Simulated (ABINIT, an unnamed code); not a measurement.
# Excitons of LiHF2 (C2/m): kernels and approximations, part 2 of 3

Aim: the absorption spectrum of LiHF2 (C2/m) with electron-hole interaction, and what each part of the kernel does.

ABINIT 10.8.3.22 (patched build) and the unnamed code; PBEsol and many-body steps on it, plane waves. Known limits of the many-body steps: not at the basis limit; coarse k mesh; bindings not settled in the k mesh.

So far. Step 4 (Self-energy, 4×4×2 mesh, 25 bands, screening to 98 eV): The gap on the mesh goes from 8.41 eV to 12.75 eV, a correction of +4.35 eV. Step 5 (Excitons): The lowest state lies at 10.710 eV, 2.168 eV under the direct gap.

### 6. Triplet (no exchange term)

Level of this step: Bethe-Salpeter equation on PBEsol with a scissors shift, plane waves, norm-conserving pseudopotentials (ABINIT).

run.abi

```
acell 3*1.0 Angstrom
rprim 
  2.547496000000 -1.534899000000 0.000000000000
  2.547496000000 1.534899000000 0.000000000000
  -2.526944000000 -0.000000000000 4.201520000000
ntypat 3
znucl 3 1 9
natom 4
typat 1 2 3 3
xred 
  0.000000000000 0.000000000000 0.000000000000
  0.000000000000 0.000000000000 0.500000000000
  0.209803000000 0.209803000000 0.750702000000
  0.790197000000 0.790197000000 0.249298000000
pp_dirpath "pseudos"
pseudos "Li.upf, H.upf, F.upf"
ecut 36
ngkpt 4 4 2
nshiftk 1
shiftk 0 0 0
kptopt 1
chksymbreak 0
istwfk *1
occopt 1
irdwfk 1
optdriver 99
bs_calctype 1
mbpt_sciss 4.347 eV
bs_loband 5
nband 11
bs_exchange_term 0
bs_coulomb_term 11
bs_coupling 0
bs_algorithm 1
bs_freq_mesh 0 17 0.1 eV
zcut 0.15 eV
ecuteps 3.6
ecutwfn 18
inclvkb 2
irdscr 1
indata_prefix "in"
outdata_prefix "out"
tmpdata_prefix "tmp"
```

The run is started by

```bash
> abinit run.abi > log
```

Numbers of over 12 decimals in the logs are rounded to 6 here.

Output:

```text
.Version 10.8.3.22 of ABINIT. v10.8.2 released Aug 2026.

 Symmetries : space group C2/m (# 12); Bravais mC (1-face-center monocl.)
[... echo of the input left out ...]
== DATASET  1 ==================================================================
-   mpi_nproc: 1, omp_nthreads: -1 (-1 if OMP is not activated)

--- !DatasetInfo
iteration_state: {dtset: 1, }
dimensions: {natom: 4, nkpt: 14, mband: 11, nsppol: 1, nspinor: 1, nspden: 1, mpw: 828, }
cutoff_energies: {ecut:  18.0, pawecutdg:  -1.0, }
electrons: {nelect:   1.80000000E+01, charge:   0.00000000E+00, occopt:   1.00000000E+00, tsmear:   1.00000000E-02, }

 Exciton: Calculation of dielectric properties by solving the Bethe-Salpeter equation
 in frequency domain and reciprocal space on a transitions basis set.
 Based on a program developed by L. Reining, V. Olevano, F. Sottile,
 S. Albrecht, and G. Onida. Incorporated in ABINIT by M. Giantomassi.

.Using double precision arithmetic ; gwpc =  8

[... cell and pseudopotentials left out ...]
--------------------------------------------------------------------------------

 ==== K-mesh for the wavefunctions ====
 Number of points in the irreducible wedge :    14
[... list of points left out ...]
 Together with  4 symmetry operations and time-reversal symmetry
 yields    32 points in the full Brillouin Zone.

 ==== Q-mesh for the screening function ====
 Number of points in the irreducible wedge :    14
[... list of points left out ...]
 Together with  4 symmetry operations and time-reversal symmetry
 yields    32 points in the full Brillouin Zone.

 vcoul_init : cutoff-mode = AUXILIARY_FUNCTION
 q-points for optical limit:   1
     1)      0.000010    0.000020    0.000030
 setmesh: FFT mesh size selected  =    15x   15x   24
[...]
average of density, n =  0.081005
 r_s =    1.4337
 omega_plasma =   27.4544 [eV]

. Writing resonant excitonic Hamiltonian on file out_BSR; file size=   0.00 [Gb].
 Direct diagonalization of the resonant excitonic Hamiltonian, Matrix size= 320
. Using LAPACK sequential version.
 Excitonic eigenvalues in eV up to n=   32
  10.62278  10.65994  10.74071  10.78507  10.80124  11.86554  11.97429  12.15763
  12.23393  12.36152  12.56979  12.60434  12.70495  12.72131  12.88856  12.91106
  12.97907  12.97931  12.99887  13.04426  13.09060  13.19403  13.20290  13.22264
  13.34095  13.37306  13.38351  13.40640  13.40757  13.46291  13.46947  13.51443

 First excitonic eigenvalue=   10.62 [eV]
 Last  excitonic eigenvalue=   19.89 [eV]

 GW  direct gap      12.88  0.00 [eV]
 EXC direct gap      10.62  0.00 [eV]
 EXC binding energy   2.26  0.00 [eV]

 Excitonic eigenvalues up to the GW energy gap [eV]
  1 ( 10.62  0.00)
  2 ( 10.66  0.00)
  3 ( 10.74  0.00)
[...]
13 ( 12.70  0.00)
 14 ( 12.72  0.00)

 Macroscopic dielectric function:
 omega [eV] <KS_RPA_nlf>  <GW_RPA_nlf>  <BSE>
   0.0000   1.4388   0.0000   1.3229   0.0000   1.4168   0.0000
   0.1000   1.4388   0.0001   1.3229   0.0000   1.4168   0.0001
   0.2000   1.4389   0.0002   1.3229   0.0001   1.4169   0.0002
[...]
0.8000   1.4408   0.0008   1.3236   0.0003   1.4185   0.0006
   0.9000   1.4414   0.0009   1.3238   0.0003   1.4190   0.0007

 Writing KS-RPA macroscopic dielectric function without local fields to file: out_RPA_NLF_MDF
 Writing GW-RPA macroscopic dielectric function without local fields to file: out_GW_NLF_MDF
 Writing EXC Macroscopic dielectric function to file: out_EXC_MDF

== END DATASET(S) ==============================================================
================================================================================

 -outvars: echo values of variables after computation  --------
           etotal      0.0000000000E+00
            nband          11
             nkpt          14
          spgroup          12
 [... the other variables as echoed above ...]

 Calculation completed.
```

1 MPI rank of Arm Neoverse N1, shared host.

The lowest triplet lies at 10.623 eV; without spin-orbit coupling triplets are dark, so no spectrum is read.

### 7. Beyond Tamm-Dancoff

Changes to run.abi since step 6:

```diff
@@ -30,5 +30,5 @@
 nband 11
-bs_exchange_term 0
+bs_exchange_term 1
 bs_coulomb_term 11
-bs_coupling 0
+bs_coupling 1
 bs_algorithm 1
```

The run is started by

```bash
> abinit run.abi > log
```

Output:

```text
.Version 10.8.3.22 of ABINIT. v10.8.2 released Aug 2026.

 Symmetries : space group C2/m (# 12); Bravais mC (1-face-center monocl.)
[... echo of the input left out ...]
== DATASET  1 ==================================================================
-   mpi_nproc: 1, omp_nthreads: -1 (-1 if OMP is not activated)

--- !DatasetInfo
iteration_state: {dtset: 1, }
dimensions: {natom: 4, nkpt: 14, mband: 11, nsppol: 1, nspinor: 1, nspden: 1, mpw: 828, }
cutoff_energies: {ecut:  18.0, pawecutdg:  -1.0, }
electrons: {nelect:   1.80000000E+01, charge:   0.00000000E+00, occopt:   1.00000000E+00, tsmear:   1.00000000E-02, }

 Exciton: Calculation of dielectric properties by solving the Bethe-Salpeter equation
 in frequency domain and reciprocal space on a transitions basis set.
 Based on a program developed by L. Reining, V. Olevano, F. Sottile,
 S. Albrecht, and G. Onida. Incorporated in ABINIT by M. Giantomassi.

.Using double precision arithmetic ; gwpc =  8

[... cell and pseudopotentials left out ...]
--------------------------------------------------------------------------------

 ==== K-mesh for the wavefunctions ====
 Number of points in the irreducible wedge :    14
[... list of points left out ...]
 Together with  4 symmetry operations and time-reversal symmetry
 yields    32 points in the full Brillouin Zone.

 ==== Q-mesh for the screening function ====
 Number of points in the irreducible wedge :    14
[... list of points left out ...]
 Together with  4 symmetry operations and time-reversal symmetry
 yields    32 points in the full Brillouin Zone.

 vcoul_init : cutoff-mode = AUXILIARY_FUNCTION
 q-points for optical limit:   1
     1)      0.000010    0.000020    0.000030
 setmesh: FFT mesh size selected  =    15x   15x   24
[...]
q = (  0.000000  0.000000  1.263646) [r.l.u.]
 q = (  0.766183  0.766183 -0.760002) [r.l.u.]
 q = ( -0.461635  0.461635 -0.000000) [r.l.u.]
 q = (  0.000000  0.000000  1.263646) [r.l.u.]
 Number of electrons calculated from density =   17.9613; Expected =   18.0000
 average of density, n =  0.081005
 r_s =    1.4337
 omega_plasma =   27.4544 [eV]

. Writing resonant excitonic Hamiltonian on file out_BSR; file size=   0.00 [Gb].
. Writing coupling excitonic Hamiltonian on file out_BSC; file size=   0.00 [Gb].
. Direct diagonalization of the full excitonic Hamiltonian, Matrix size= 640
. Using LAPACK sequential version to solve FHv = ev with H positive definite.
 First excitonic eigenvalue:   10.71 [eV].
 Last  excitonic eigenvalue:   19.93 [eV].

 GW  direct gap      12.88  0.00 [eV]
 EXC direct gap      10.71  0.00 [eV]
 EXC binding energy   2.17  0.00 [eV]

 Excitonic eigenvalues up to the GW energy gap [eV]
321 ( 10.71  0.00)
322 ( 10.74  0.00)
323 ( 10.83  0.00)
[...]
333 ( 12.71  0.00)
334 ( 12.78  0.00)

 Macroscopic dielectric function:
 omega [eV] <KS_RPA_nlf>  <GW_RPA_nlf>  <BSE>
   0.0000   1.4388   0.0000   1.3229   0.0000   1.4038   0.0000
   0.1000   1.4388   0.0001   1.3229   0.0000   1.4038   0.0001
   0.2000   1.4389   0.0002   1.3229   0.0001   1.4039   0.0001
[...]
0.8000   1.4408   0.0008   1.3236   0.0003   1.4054   0.0006
   0.9000   1.4414   0.0009   1.3238   0.0003   1.4058   0.0007

 Writing KS-RPA macroscopic dielectric function without local fields to file: out_RPA_NLF_MDF
 Writing GW-RPA macroscopic dielectric function without local fields to file: out_GW_NLF_MDF
 Writing EXC Macroscopic dielectric function to file: out_EXC_MDF

== END DATASET(S) ==============================================================
================================================================================

 -outvars: echo values of variables after computation  --------
           etotal      0.0000000000E+00
            nband          11
             nkpt          14
          spgroup          12
 [... the other variables as echoed above ...]

 Calculation completed.
```

Hardware: 1 MPI rank.

This step gave:

| Quantity | Value |
| --- | --- |
| direct gap of the transition levels | 12.88 eV |
| transitions in the window | 320 |
| lowest state | 10.71 eV |
| binding of the lowest state below the direct gap | 2.168 eV |
| Coulomb term of one mesh cell | 1.969 eV |

The binding is 1.1 times the screened Coulomb term of one mesh cell (1.97 eV), so it is not shown settled.

The lowest state lies at 10.710 eV, 2.168 eV under the direct gap.

### 8. RPA with local fields (no direct term)

Changes to run.abi since step 7:

```diff
@@ -28,9 +28,9 @@
 mbpt_sciss 4.347 eV
-bs_loband 5
+bs_loband 4
 nband 11
 bs_exchange_term 1
-bs_coulomb_term 11
-bs_coupling 1
-bs_algorithm 1
-bs_freq_mesh 0 17 0.1 eV
+bs_coulomb_term 0
+bs_coupling 0
+bs_algorithm 2
+bs_freq_mesh 0 19 0.1 eV
 zcut 0.15 eV
@@ -40,2 +40,4 @@
 irdscr 1
+bs_haydock_niter 300
+bs_haydock_tol -0.02 0
 indata_prefix "in"
```

The run is started by

```bash
> abinit run.abi > log
```

Output:

```text
.Version 10.8.3.22 of ABINIT. v10.8.2 released Aug 2026.

 Symmetries : space group C2/m (# 12); Bravais mC (1-face-center monocl.)
[... echo of the input left out ...]
== DATASET  1 ==================================================================
-   mpi_nproc: 1, omp_nthreads: -1 (-1 if OMP is not activated)

--- !DatasetInfo
iteration_state: {dtset: 1, }
dimensions: {natom: 4, nkpt: 14, mband: 11, nsppol: 1, nspinor: 1, nspden: 1, mpw: 828, }
cutoff_energies: {ecut:  18.0, pawecutdg:  -1.0, }
[...]
0.1000   1.4494   0.0001   1.3314   0.0000   1.3265   0.0000
   0.2000   1.4495   0.0002   1.3314   0.0001   1.3266   0.0001
[...]
0.8000   1.4514   0.0008   1.3322   0.0003   1.3273   0.0003
   0.9000   1.4520   0.0009   1.3324   0.0003   1.3275   0.0003

== END DATASET(S) ==============================================================
================================================================================

 -outvars: echo values of variables after computation  --------
           etotal      0.0000000000E+00
            nband          11
             nkpt          14
          spgroup          12
 [... the other variables as echoed above ...]

 Calculation completed.
```

Numbers from this step:

| Quantity | Value |
| --- | --- |
| direct gap of the transition levels | 12.88 eV |
| transitions in the window | 384 |

The ε₂ has structure finer than the step of the table below, so its rows give means over 1 eV, whole bins alone (the curve runs from 0 to 18.9 eV). Peaks (eV: height): BSE 13.0: 0.771, 15.3: 1.64, 16.3: 1.99, 17.4: 1.51, 18.0: 1.64; no electron-hole interaction 13.0: 0.848, 15.3: 1.89, 16.3: 1.85, 17.4: 1.58, 17.9: 1.60; Kohn-Sham, no shift 8.6: 0.831, 10.9: 1.86, 11.9: 1.85, 13.1: 1.55, 13.5: 1.60, 14.8: 1.33.

Mean over the three Cartesian directions of q; broadening 0.15 eV; transition window only. Limits: finite bands, cutoff and mesh; coarse k mesh. The ε₂ by photon energy; means over each step:

```csv
photon energy (eV),BSE,no electron-hole interaction,"Kohn-Sham, no shift"
1,3.5e-4,3.6e-4,9.5e-4
2,7.0e-4,7.4e-4,0.00198
3,0.00111,0.00115,0.00327
4,0.00156,0.00163,0.00496
5,0.00211,0.00220,0.00752
6,0.00279,0.00293,0.0120
7,0.00369,0.00388,0.0231
8,0.00495,0.00523,0.151
9,0.00684,0.00728,0.368
10,0.0101,0.0108,0.579
11,0.0168,0.0183,1.47
12,0.0469,0.0526,1.35
13,0.390,0.431,1.35
14,0.259,0.303,1.13
15,1.12,1.35,1.02
16,1.35,1.40,0.472
17,1.26,1.26,0.240
18,1.35,1.29,0.142
```

### 9. Dielectric constant by perturbation theory

This step: unnamed code; DFT, PBEsol, linear response to an electric field, plane waves, PAW.

ε∞ sets how strongly the crystal screens. Perturbation theory gives it with local fields and without a sum over empty bands.

input.yaml

```yaml
crystal:
  lattice:
    - [2.547496, -1.534899, 0.0]
    - [2.547496, 1.534899, 0.0]
    - [-2.526944, 0.0, 4.20152]
  atoms:
    - { symbol: Li, position: [0.0, 0.0, 0.0] }
    - { symbol: H, position: [0.0, 0.0, 0.5] }
    - { symbol: F, position: [0.209803, 0.209803, 0.750702] }
    - { symbol: F, position: [0.790197, 0.790197, 0.249298] }
kpoints:
  mp_grid: { grid: [8, 8, 6] }
hamiltonian:
  xc: pbesol
scf:
  occupations: { method: fixed }
dielectric: {}
```

The run is started by

```bash
> dft run input.yaml --threads 1 --pin off --max-ram 1382MiB --backend cpu --events-out ev --progress --plain --runs-dir out
```

Output:

```text
Engine: dft, aarch64-unknown-linux-gnu
Pseudopotentials: kind: paw
Pseudopotential: Li, paw, valence charge 3, recommended cutoff 420 eV (normal), Li.paw
Pseudopotential: H, paw, valence charge 1, recommended cutoff 420 eV (normal), H.paw
Pseudopotential: F, paw, valence charge 7, recommended cutoff 420 eV (normal), F.paw
Functional definition: PBEsol
  exchange = pbesol_x
  correlation = pbesol_c
[...]
site 1:
         0.62545   -0.00000    0.54772
        -0.00000    0.37937   -0.00000
[...]
site 2:
[...]
-0.28741    0.00000   -1.43531
    site 3:
        -0.84797    0.00000   -0.28488
         0.00000   -0.72848    0.00000
        -0.28741    0.00000   -1.43531
  Z* charge neutrality: 1.788e-5 e pre-enforcement
  k-mesh period / interband length: 23.8 Å / 0.74 Å = 32.01 at k = (0.0000, 0.0000, 0.0000), direct gap 8.473 eV — 14 or more, which is no proof of convergence
[key lines of the parts left out:]
SCF converged after 7 iterations
Free energy (F): -1823.298215 eV
Fermi energy:    -0.995075 eV
```

The job ended after 91 s (1 thread; peak memory 0.47 GiB).

The field response gives a mean ε∞ of 1.97, which the model screening below takes as its input.

### 10. Model screening

This step: ABINIT 10.8.3.22 (patched build); Bethe-Salpeter equation on PBEsol with a scissors shift, plane waves, norm-conserving pseudopotentials.

Changes to run.abi since step 8:

```diff
@@ -31,3 +31,3 @@
 bs_exchange_term 1
-bs_coulomb_term 0
+bs_coulomb_term 21
 bs_coupling 0
@@ -39,3 +39,4 @@
 inclvkb 2
-irdscr 1
+mdf_epsinf 1.96
+irdden 1
 bs_haydock_niter 300
```

The run is started by

```bash
> abinit run.abi > log
```

Output:

```text
.Version 10.8.3.22 of ABINIT. v10.8.2 released Aug 2026.

 Symmetries : space group C2/m (# 12); Bravais mC (1-face-center monocl.)
[... echo of the input left out ...]
== DATASET  1 ==================================================================
-   mpi_nproc: 1, omp_nthreads: -1 (-1 if OMP is not activated)

--- !DatasetInfo
iteration_state: {dtset: 1, }
dimensions: {natom: 4, nkpt: 14, mband: 11, nsppol: 1, nspinor: 1, nspden: 1, mpw: 828, }
cutoff_energies: {ecut:  18.0, pawecutdg:  -1.0, }
[...]
0.1000   1.4494   0.0001   1.3314   0.0000   1.4198   0.0001
   0.2000   1.4495   0.0002   1.3314   0.0001   1.4199   0.0002
[...]
0.8000   1.4514   0.0008   1.3322   0.0003   1.4214   0.0006
   0.9000   1.4520   0.0009   1.3324   0.0003   1.4218   0.0007

== END DATASET(S) ==============================================================
================================================================================

 -outvars: echo values of variables after computation  --------
           etotal      0.0000000000E+00
            nband          11
             nkpt          14
          spgroup          12
 [... the other variables as echoed above ...]

 Calculation completed.
```

This step gave:

```
direct gap of the transition levels : 12.88 eV
transitions in the window           : 384
Coulomb term of one mesh cell       : 2.051 eV
```

The ε₂ has structure finer than the step of the table below, so its rows give means over 0.5 eV, whole bins alone (the curve runs from 0 to 18.9 eV). Peaks (eV: height): BSE 10.80: 3.93, 12.30: 2.76, 14.30: 1.36; no electron-hole interaction 13.00: 0.848, 15.30: 1.89, 16.30: 1.85, 17.40: 1.58, 17.90: 1.60; Kohn-Sham, no shift 8.60: 0.831, 10.90: 1.86, 11.90: 1.85, 13.10: 1.55, 13.50: 1.60, 14.80: 1.33.

Mean over the three Cartesian directions of q; broadening 0.15 eV; transition window only. Limits: finite bands, cutoff and mesh; coarse k mesh; exciton not shown settled in the k mesh. Table of ε₂ by photon energy; means over each step:

```csv
photon energy (eV),BSE,no electron-hole interaction,"Kohn-Sham, no shift"
0.5,3.8e-4,1.8e-4,4.6e-4
1.0,7.8e-4,3.6e-4,9.5e-4
1.5,0.00118,5.4e-4,0.00144
2.0,0.00161,7.4e-4,0.00198
2.5,0.00209,9.4e-4,0.00257
3.0,0.0026,0.00115,0.00326
3.5,0.00318,0.00138,0.00403
4.0,0.00384,0.00163,0.00494
4.5,0.00463,0.00190,0.00606
5.0,0.00558,0.00219,0.00747
5.5,0.00674,0.00254,0.00932
6.0,0.00820,0.00293,0.0119
6.5,0.0101,0.00336,0.0157
7.0,0.0126,0.00387,0.0223
7.5,0.0162,0.00448,0.0365
8.0,0.0216,0.00522,0.0943
8.5,0.0304,0.00611,0.566
9.0,0.0465,0.00724,0.289
9.5,0.0833,0.00871,0.157
10.0,0.215,0.0107,0.580
10.5,1.60,0.0135,1.17
11.0,1.97,0.0179,1.61
11.5,0.411,0.0259,1.24
12.0,1.43,0.0456,1.56
12.5,1.81,0.166,1.13
13.0,0.809,0.631,1.40
13.5,0.761,0.177,1.45
14.0,0.929,0.219,1.05
14.5,1.13,0.761,1.03
15.0,0.852,1.42,1.08
15.5,0.729,1.49,0.689
16.0,0.658,1.31,0.476
16.5,0.489,1.42,0.326
17.0,0.599,1.17,0.218
17.5,0.523,1.43,0.190
18.0,0.350,1.38,0.156
18.5,0.308,0.985,0.0814
```

### 11. Empty states on the mesh, 6×6×4 mesh, 25 bands

This step: DFT, PBEsol, plane waves, norm-conserving pseudopotentials.

run.abi

```
acell 3*1.0 Angstrom
rprim 
  2.547496000000 -1.534899000000 0.000000000000
  2.547496000000 1.534899000000 0.000000000000
  -2.526944000000 -0.000000000000 4.201520000000
ntypat 3
znucl 3 1 9
natom 4
typat 1 2 3 3
xred 
  0.000000000000 0.000000000000 0.000000000000
  0.000000000000 0.000000000000 0.500000000000
  0.209803000000 0.209803000000 0.750702000000
  0.790197000000 0.790197000000 0.249298000000
pp_dirpath "pseudos"
pseudos "Li.upf, H.upf, F.upf"
ecut 36
ngkpt 6 6 4
nshiftk 1
shiftk 0.11 0.21 0.31
kptopt 3
chksymbreak 0
iscf -2
irdden 1
istwfk *1
nband 25
nbdbuf 4
tolwfr 1e-09
nstep 60
prtvol 0
indata_prefix "in"
outdata_prefix "out"
tmpdata_prefix "tmp"
```

The run is started by

```bash
> abinit run.abi > log
```

Output:

```text
.Version 10.8.3.22 of ABINIT. v10.8.2 released Aug 2026.

 Symmetries : space group C2/m (# 12); Bravais mC (1-face-center monocl.)
[... echo of the input left out ...]
== DATASET  1 ==================================================================
-   mpi_nproc: 1, omp_nthreads: -1 (-1 if OMP is not activated)

--- !DatasetInfo
iteration_state: {dtset: 1, }
dimensions: {natom: 4, nkpt: 144, mband: 25, nsppol: 1, nspinor: 1, nspden: 1, mpw: 2310, }
cutoff_energies: {ecut:  36.0, pawecutdg:  -1.0, }
[...]
-0.10044    0.21899    0.37151    0.55168    0.60296    0.61178    0.63495    0.74989
   0.83161    0.86186    0.90192    0.91583    0.95592    0.99968    1.04063    1.12741
   1.15076
 prteigrs : prtvol=0 or 1, do not print more k-points.

== END DATASET(S) ==============================================================
================================================================================

 -outvars: echo values of variables after computation  --------
            nband          25
             nkpt         144
          spgroup          12
 [... the other variables as echoed above ...]

 Calculation completed.
```

This step gave:

- gap: 8.548 eV
- k of the valence top: -0.1483, -0.1317, -0.4225
- k of the conduction bottom: 0.0183, 0.035, 0.0775
- least direct gap: 8.692 eV
- k points computed: 144
- lowest point of the top converged band, above the valence top: 28.01 eV

On this mesh the gap is 8.548 eV.

[end of part 2 of 3]

[Paths, hosts, dates, memory and timing lines, banners, echoed tables and standing remarks are left out of the program output.]

[Logs are printed without paths, hosts, clocks, repeated set-up lines and the standing remarks that a program may print on its own settings, such as how far it seeks lower states.]

[Runs of the session that timed out or met a known fault of the program may be left out.]

[Hosts, paths, dates, database ids (printed as entryN), source tags and the programs' standing remarks are cut or masked in the printed files.]

[G0W0 gaps are taken among the corrected bands and points alone; a level outside them can change the order at an edge.]

[Where the unnamed code stands beside ABINIT at settings called matched, ABINIT's density can come from a denser mesh and the files from another edition; pairs whose starting gaps differed by over 0.03 eV were left out, so agreement reads better than it is.]
